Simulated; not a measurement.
# WSe2 (layers cut from the bulk crystal): band gap by G0W0 on PBEsol, part 2 of 3

How far does one-shot GW move the PBEsol gap of WSe2 (layers cut from the bulk crystal)?

PBEsol, then G0W0 on it, plane waves, PAW. Known limits of the many-body steps: not at the basis limit; coarse mesh for a sheet; no spin-orbit coupling.

So far: Set-up; Relaxing the structure.

## Step 3: The PBEsol band structure

Levels along a band path, at the cheap level, show where the edges lie and whether the meshes to come will hold them.

This step: DFT, PBEsol, plane waves, PAW; PAW set soft_1.

The cell differs from the one that the last finished run ended in (c 59.800 → 54.800 Å).

input.yaml reads:

```yaml
crystal:
  lattice:
    - [3.2337893724, 0.0, 0.0]
    - [-1.6168946862, 2.800543747, 0.0]
    - [0.0, 0.0, 54.8]
  atoms:
    - { symbol: Se, position: [0.3333333333, 0.6666666667, 0.3559884775] }
    - { symbol: W, position: [0.6666666667, 0.3333333333, 0.3866714842] }
    - { symbol: Se, position: [0.3333333333, 0.6666666667, 0.4173668767] }
    - { symbol: Se, position: [0.6666666667, 0.3333333333, 0.4693430122] }
    - { symbol: W, position: [0.3333333333, 0.6666666667, 0.5] }
    - { symbol: Se, position: [0.6666666667, 0.3333333333, 0.5306569878] }
    - { symbol: Se, position: [0.3333333333, 0.6666666667, 0.5826331233] }
    - { symbol: W, position: [0.6666666667, 0.3333333333, 0.6133285158] }
    - { symbol: Se, position: [0.3333333333, 0.6666666667, 0.6440115225] }
  periodic: [true, true, false]
kpoints:
  mp_grid: { grid: [6, 6, 1] }
  band_path:
    path:
      - [0, 0, 0]
      - [0.5, 0, 0]
      - [0.3333333333333, 0.3333333333333, 0]
      - [0, 0, 0]
    npoints: 10
hamiltonian:
  xc: pbesol
  pseudopotentials: { kind: paw, paw: { folder: soft_1 }, xc_functional: pbe }
scf:
  occupations: { method: fermi_dirac, width: 0.02 }
  n_extra_bands: 7
output:
  eigenvalues: true
  forces: true
  stress: true
  write_density: true
  write_potential: true
  elf: true
  volumetric_format: npy
```

Command:

```
$ dft run input.yaml --threads 2 --pin off --max-ram 92160MiB --backend cuda --events-out ev --progress --plain --runs-dir out --devices 1 --max-vram 13GiB
```

Numbers of over 12 decimals in the logs are rounded to 6 here.

The program printed:

```text
[...]
GPUs: using 1 of 1 available (devices: 1).
[...]
GPU FFT provider: cuFFT
GPU libraries: cuBLAS 13.8.2, cuFFT 12.4.0, cuSOLVER 12.3.4
Crystal: 9 atoms, lattice volume = 496.289 Å³
Basis set: ecut = 420 eV, 9891 PW (Γ), exchange–correlation on 48×48×750 points (8 copies of the dense FFT grid, shifted against one another)
Bands: 76, of which v1, the nominal top of the filled ones, is band 69 counted from 1 (68 counted from 0)
Symmetry: 12 space group operations
[...]
k-points: 7 of 36 (time reversal used)
[...]
GPU buffer pool allocated for 216000 grid points (all kernels)
[...]
SCF iter  12: F=-63323.241769 eV  HF=-63323.241769 eV  |F-HF|=2.01e-8  |Δ(HF+E_count)|=   1.46e-7  Δρ=8.61e-7  dr2=7.42e-9  ethr=7.25e-11  ⟨swp⟩=24.9  Hψ=5593  notcnv=0
SCF 1 converged in 12 iterations: F = -63323.241769 eV  dr2 = 7.42e-9
[...]
NSCF: frozen V_eff on 31 k-points
WARN: The output density's exchange-correlation potential varies sharply where the density is thin. Do not read a vacuum level from v_tot or v_xc, or from such a field of the output density. On a cell that repeats whose density bears no net charge and no dipole along the vacuum's axis use v_es (v_loc + v_h of the components); under efield.dipole_correction with no amplitude use v_es + v_field, which holds any externa [...]
SCF converged after 12 iterations
Free energy (F): -63323.241769 eV
[...]
Internal energy: -63323.241769 eV  (E = F + TS)
E sigma→0 (E₀):  -63323.241769 eV
Fermi energy:    -4.316230 eV
[...]
--- Forces (eV/Å), atoms counted from 1 ---
  atom   1  Se     0.00000000     0.00000000    -0.09204145
  atom   2  W     -0.00000000    -0.00000000    -0.10076462
  atom   3  Se     0.00000000     0.00000000    -0.04236230
  atom   4  Se    -0.00000000    -0.00000000     0.01199735
  atom   5  W      0.00000000     0.00000000     0.00000000
  atom   6  Se    -0.00000000    -0.00000000    -0.01199735
  atom   7  Se     0.00000000     0.00000000     0.04236230
  atom   8  W     -0.00000000    -0.00000000     0.10076462
  atom   9  Se     0.00000000     0.00000000     0.09204145
  max |Σ_I F_I| component: 1.13e-16 eV/Å
--- 2D stress c σ (N/m, compression-positive) ---
        6.704852       0.000000       0.000000
        0.000000       6.704852       0.000000
        0.000000       0.000000       0.000000
  P = ½ c Tr σ = 6.7049 N/m
--- Band table (eV; the first three rows and the last of 7) ---
  k-point 0: bands = [... 65 lower, -6.1802, -5.9126, -5.0300, -4.7628, -2.0415, -2.0415, -2.0332, -2.0332, ... 3 higher]
  k-point 1: bands = [... 65 lower, -6.1422, -5.9188, -5.5565, -5.5207, -3.0430, -2.8601, -2.6115, -2.4733, ... 3 higher]
  k-point 2: bands = [... 65 lower, -6.3176, -6.3040, -6.1816, -6.1020, -3.1820, -2.9121, -2.7696, -2.6581, ... 3 higher]
  k-point 6: bands = [... 65 lower, -7.4011, -5.2962, -5.1468, -4.9963, -3.2803, -3.2650, -3.2646, -3.0274, ... 3 higher]
```

It took 16 s on 1 × NVIDIA H100 80GB HBM3 (shared by 6 runs) with 2 threads of AMD EPYC 7R13 (Zen 3), shared host; peak memory 1.2 GiB; 12 s of CPU time.

This step gave:

```
filled bands                    : 69
gap                             : 0.9289 eV
valence top at                  : Γ
conduction bottom at            : k = (0.167, 0.167, 0.000)
least direct gap                : 1.716 eV
cell height                     : 54.80 Å
thickness between outer atoms   : 15.78 Å
ionisation potential (top face) : 4.763 eV
electron affinity (top face)    : 3.834 eV
```

The gap is indirect, with the least direct gap 0.79 eV higher.

Electronic bands along the path, in eV, zero at the top of the highest nominally filled band:

```csv
point,band 66,band 67,band 68,band 69,band 70,band 71,band 72,band 73
Γ,-1.42,-1.15,-0.27,0.00,2.72,2.72,2.73,2.73
halfway,-1.74,-1.47,-1.35,-1.34,1.36,1.66,2.02,2.05
M,-1.38,-1.31,-1.13,-0.99,2.31,2.34,2.35,2.36
halfway,-2.36,-0.92,-0.73,-0.59,1.97,2.06,2.12,2.40
K,-2.64,-0.53,-0.38,-0.23,1.48,1.50,1.50,1.74
halfway,-1.62,-1.20,-1.15,-1.12,0.93,1.30,1.73,2.12
Γ,-1.42,-1.15,-0.27,0.00,2.72,2.72,2.73,2.73
```

ELF in the ca plane at fractional y = 0.667, with atoms of Se and W within 0.2 Å of it. It is the smooth field of the valence electrons, not physical close to the nuclei.

Ten even steps from '0' (0.00) to '9' (0.89), each cell a mean:
```
00000000000000000123432233223432014787764334
00000000000000000112332233223321014787764334
00000000000000013567775322357776312567653332
00000000000001258998777522577789721234434665
00000000000001479995247522574259940012237547
00000000000002479995147522574159950012237447
00000000000001368998677522577689820134435775
00000000000000125778776322367777412467642332
```
Columns run along c (16.0 Å, from fractional 0.23 to 0.52 of the cell), rows up along a (3.2 Å). Atoms in or near the plane, at fractional coordinates: Se at (0.36, 0.33), Se at (0.42, 0.33), W at (0.50, 0.33).

Valence density in the ca plane at fractional y = 0.667, with atoms of Se and W within 0.2 Å of it. It is the smooth field of the valence electrons, not physical close to the nuclei.

Values in e/Å³, 5 rows by 16 columns, each cell a mean:
```
 0  0  0  0  0  0  0  0  0  1  0  0  0  1  0  0
 0  0  0  0  0  0  0  0  0  0  0  0  0  0  0  1
 0  0  0  0  0  0  1  8  1  0  7  2  0  0  1  4
 0  0  0  0  0  0  1 18  1  0 16  3  0  0  2  5
 0  0  0  0  0  0  0  1  0  0  1  0  0  0  1  1
```
Columns run along c (16.0 Å, from fractional 0.23 to 0.52 of the cell), rows up along a (3.2 Å). Atoms in or near the plane, at fractional coordinates: Se at (0.36, 0.33), Se at (0.42, 0.33), W at (0.50, 0.33).

## Step 4: G0W0 on the 6×6×1 mesh

Now the one-shot GW correction: screening in the RPA, then the self-energy of the levels asked for. This step takes PAW set soft_1 files.

This step: G0W0 on PBEsol, plane waves, PAW; PAW set soft_1.

input.yaml, the sections that differ from step 3:

```yaml
kpoints:
  mp_grid: { grid: [6, 6, 1] }
scf:
  occupations: { method: fixed }
  convergence: { dr2_threshold: 1.0e-10 }
gw:
  n_empty_bands: 660
  ecut_chi: 70.0
  qp_bands: [v3, c3]
  qp_kpoints: band_edges
  screening: { model: contour_deformation }
# crystal, hamiltonian: as in step 3
# output: removed
```

The program printed:

```text
GPUs: using 1 of 1 available (devices: 1).
[...]
GPU FFT provider: cuFFT
GPU libraries: cuBLAS 13.8.2, cuFFT 12.4.0, cuSOLVER 12.3.4
Crystal: 9 atoms, lattice volume = 496.289 Å³
Basis set: ecut = 420 eV, 9891 PW (Γ)
Bands: 83, of which v1, the nominal top of the filled ones, is band 69 counted from 1 (68 counted from 0)
Symmetry: 12 space group operations
[...]
k-points: 7 of 36 (time reversal used)
[...]
GPU buffer pool allocated for 216000 grid points (all kernels)
[...]
SCF iter  15: F=-63323.241772 eV  HF=-63323.241772 eV  |F-HF|=1.86e-9  |Δ(HF+E_count)|=  9.46e-10  Δρ=4.57e-8  dr2=1.93e-11  ethr=1.00e-12  ⟨swp⟩=20.7  Hψ=3408  notcnv=0
SCF 1 converged in 15 iterations: F = -63323.241772 eV  dr2 = 1.93e-11
[...]
the band table was solved once the SCF had ended and its energy, with any forces and stress, was formed, with the checks that follow a solve (2994 applications of the Hamiltonian). They found nothing against the state; the energy, forces and stress were not computed again (output.eigenvalues in the input reference)
[...]
G₀W₀ screening: q 1/7
[... further progress lines ...]
SCF converged after 15 iterations
Free energy (F): -63323.241772 eV
[...]
Internal energy: -63323.241772 eV  (E = F + TS)
E sigma→0 (E₀):  -63323.241772 eV
Fermi energy:    -4.762522 eV
[...]
--- Band table (eV; the first three rows and the last of 7) ---
  k-point 0: bands = [... 65 lower, -6.1800, -5.9123, -5.0297, -4.7625, -2.0413, -2.0413, -2.0330, -2.0330, ... 10 higher]
  k-point 1: bands = [... 65 lower, -6.1420, -5.9186, -5.5562, -5.5204, -3.0428, -2.8599, -2.6113, -2.4731, ... 10 higher]
  k-point 2: bands = [... 65 lower, -6.3174, -6.3038, -6.1814, -6.1018, -3.1818, -2.9119, -2.7694, -2.6579, ... 10 higher]
  k-point 6: bands = [... 65 lower, -7.4009, -5.2960, -5.1466, -4.9961, -3.2800, -3.2648, -3.2643, -3.0272, ... 10 higher]
  ° read free of the cell's end (the report's vacuum.weakly_bound_levels)
--- G₀W₀: contour deformation, 7 samples at zero and on the imaginary axis and 1 off it, 36 q-points, 660 empty bands' worth ---
  eigenvalues of the whole cell's RPA ε∞ on this k-mesh (on a slab, of 1 + 4πα/V) = 1.3016, 6.1744, 6.1744; static W/v taken at q = 0 is 0.271457
  gw.qp_kpoints: band_edges: 5 of 7 stored k-points solved, in 1 pass; an edge of the gap read off the rows below is read off those points alone
    valence top: of the k-points left out ik 3 came nearest to being solved in a further pass, in band 69 (counted from 1, as in the quasiparticle table): it holds the edge there only if its correction is more favourable than any solved in that band by at least 0.986 eV; those differ by 0.089 eV
    conduction bottom: of the k-points left out ik 2 came nearest to being solved in a further pass, in band 70 (counted from 1, as in the quasiparticle table): it holds the edge there only if its correction is more favourable than any solved in that band by at least 0.652 eV; those differ by 0.155 eV
    ik  band        ε_KS         Σx   Σc(E_QP)       V_xc       Z   E_QP_lin       E_QP  E_QP is
     0    67     -5.9123   -18.1708     1.1765   -16.9605  0.7423    -5.9463    -5.9462  root
     0    68     -5.0297   -18.8935     0.9520   -17.9684  0.7575    -5.0029    -5.0029  root
     0    69     -4.7625   -19.3433     0.6234   -18.8364  0.7559    -4.6462    -4.6459  root
     0    70     -2.0413   -13.9714    -3.8391   -18.3901  0.7526    -1.4538    -1.4617  root
     0    71     -2.0413   -13.9714    -3.8391   -18.3901  0.7526    -1.4538    -1.4617  root
     0    72     -2.0330   -13.9618    -3.7775   -18.2983  0.7479    -1.4657    -1.4739  root
     1    67     -5.9186   -18.6767     1.2233   -17.4448  0.7422    -5.9272    -5.9272  root
     1    68     -5.5562   -18.9346     1.1631   -17.7899  0.7523    -5.5379    -5.5379  root
     1    69     -5.5204   -19.0839     0.9868   -18.1606  0.7509    -5.4569    -5.4568  root
     1    70     -3.0428   -13.4346    -3.5968   -17.5256  0.7564    -2.5433    -2.5486  root
     1    71     -2.8599   -13.3152    -3.6468   -17.4761  0.7522    -2.3399    -2.3458  root
     1    72     -2.6113   -13.6889    -3.7867   -18.0303  0.7519    -2.0492    -2.0565  root
     4    67     -5.9617   -19.4304     1.3006   -18.1698  0.7420    -5.9217    -5.9217  root
     4    68     -5.9087   -19.4818     1.2963   -18.2108  0.7404    -5.8834    -5.8833  root
     4    69     -5.8823   -19.5176     1.3027   -18.2475  0.7437    -5.8498    -5.8497  root
     4    70     -3.8336   -13.3981    -3.3413   -17.1883  0.7619    -3.3814    -3.3848  root
     4    71     -3.4651   -13.5056    -3.5014   -17.5127  0.7567    -2.9544    -2.9594  root
     4    72     -3.0360   -13.7613    -3.7205   -18.0235  0.7523    -2.4879    -2.4943  root
     5    67     -5.7673   -18.1835     1.1113   -17.0548  0.7495    -5.7847    -5.7847  root
     5    68     -5.6326   -18.4515     1.0637   -17.3823  0.7469    -5.6381    -5.6381  root
     5    69     -5.5351   -18.6644     1.0182   -17.6740  0.7500    -5.5073    -5.5073  root
     5    70     -3.1722   -14.4397    -3.7299   -18.6952  0.7519    -2.6408    -2.6466  root
     5    71     -2.9027   -14.4107    -3.8134   -18.7677  0.7470    -2.3525    -2.3592  root
     5    72     -2.5525   -15.0601    -3.9651   -19.5962  0.7394    -1.9727    -1.9816  root
     6    67     -5.2960   -18.0890     0.6745   -17.4419  0.7507    -5.2686    -5.2686  root
     6    68     -5.1466   -18.3248     0.5974   -17.7692  0.7482    -5.1048    -5.1048  root
     6    69     -4.9961   -18.6353     0.5214   -18.2112  0.7507    -4.8988    -4.8987  root
     6    70     -3.2800   -15.6189    -3.7576   -19.9808  0.7488    -2.6684    -2.6757  root
     6    71     -3.2648   -15.6124    -3.7562   -19.9900  0.7435    -2.6352    -2.6435  root
     6    72     -3.2643   -15.6054    -3.7565   -19.9833  0.7436    -2.6347    -2.6431  root
```

Wall time 98 s (1 × NVIDIA H100 80GB HBM3 (shared by 6 runs) with 2 threads); peak memory 2.7 GiB; 2.4 min of CPU time.

This step gave:

* bands summed: 729
* plane waves in the screening matrix: 639
* q-points in the mesh: 36
* G0W0 gap on the mesh: 1.261 eV
* k of the valence top: 0, 0, 0
* k of the conduction bottom: 0.1667, 0.1667, 0
* starting gap on the mesh: 0.9289 eV
* Z at the valence top: 0.7559
* Z at the conduction bottom: 0.7619
* least direct G0W0 gap on the computed points: 2.223 eV

The gap on the mesh goes from 0.93 eV to 1.26 eV, a correction of +0.33 eV. Between the two edge states, bare exchange in place of the xc potential would open the gap by 4.30 eV, and correlation takes back 3.96 eV.

Limits: finite bands, cutoff and mesh; coarse mesh for a sheet; no spin-orbit coupling. v1 is the top filled band, c1 the lowest empty one. The levels before and after the correction (eV, zero at the valence-band top of each column):

```csv
,conduction bottom,valence top
Kohn-Sham,0.93,0.00
G0W0,1.26,0.00
```

```csv
,level,occupation,energy (eV)
Kohn-Sham,Γ v3,2,-1.150
Kohn-Sham,Γ v2,2,-0.267
Kohn-Sham,Γ v1,2,0.000
Kohn-Sham,Γ c1-c2,0,2.721
Kohn-Sham,Γ c3,0,2.730
Kohn-Sham,(0.167 0.167 0) v3,2,-1.199
Kohn-Sham,(0.167 0.167 0) v2,2,-1.146
Kohn-Sham,(0.167 0.167 0) v1,2,-1.120
Kohn-Sham,(0.167 0.167 0) c1,0,0.929
Kohn-Sham,(0.167 0.167 0) c2,0,1.297
Kohn-Sham,(0.167 0.167 0) c3,0,1.726
G0W0,Γ v3,2,-1.300
G0W0,Γ v2,2,-0.357
G0W0,Γ v1,2,0.000
G0W0,Γ c1-c2,0,3.184
G0W0,Γ c3,0,3.172
G0W0,(0.167 0.167 0) v3,2,-1.276
G0W0,(0.167 0.167 0) v2,2,-1.237
G0W0,(0.167 0.167 0) v1,2,-1.204
G0W0,(0.167 0.167 0) c1,0,1.261
G0W0,(0.167 0.167 0) c2,0,1.687
G0W0,(0.167 0.167 0) c3,0,2.152
```

How the two edges are built up, in eV (the quasiparticle level is the starting level plus Σx plus Σc less Vxc):

```
 run               edge  start      Σx     Σc     Vxc     Z     QP
G0W0        valence top  -4.76  -19.34   0.62  -18.84  0.76  -4.65
G0W0  conduction bottom  -3.83  -13.40  -3.34  -17.19  0.76  -3.38
```

(Continued in part 3 of 3.)

[Paths, hosts, dates, memory and timing lines, banners, echoed tables and standing remarks are left out of the program output.]

[Logs are printed without paths, hosts, clocks, repeated set-up lines and the standing remarks that a program may print on its own settings, such as how far it seeks lower states.]

[Runs of the session that timed out or met a known fault of the program may be left out.]

[Cells called generated may have been cut or substituted from an entry of the Crystallography Open Database or the Materials Project.]

[Hosts, paths, dates, database ids (printed as entryN), source tags and the programs' standing remarks are cut or masked in the printed files.]
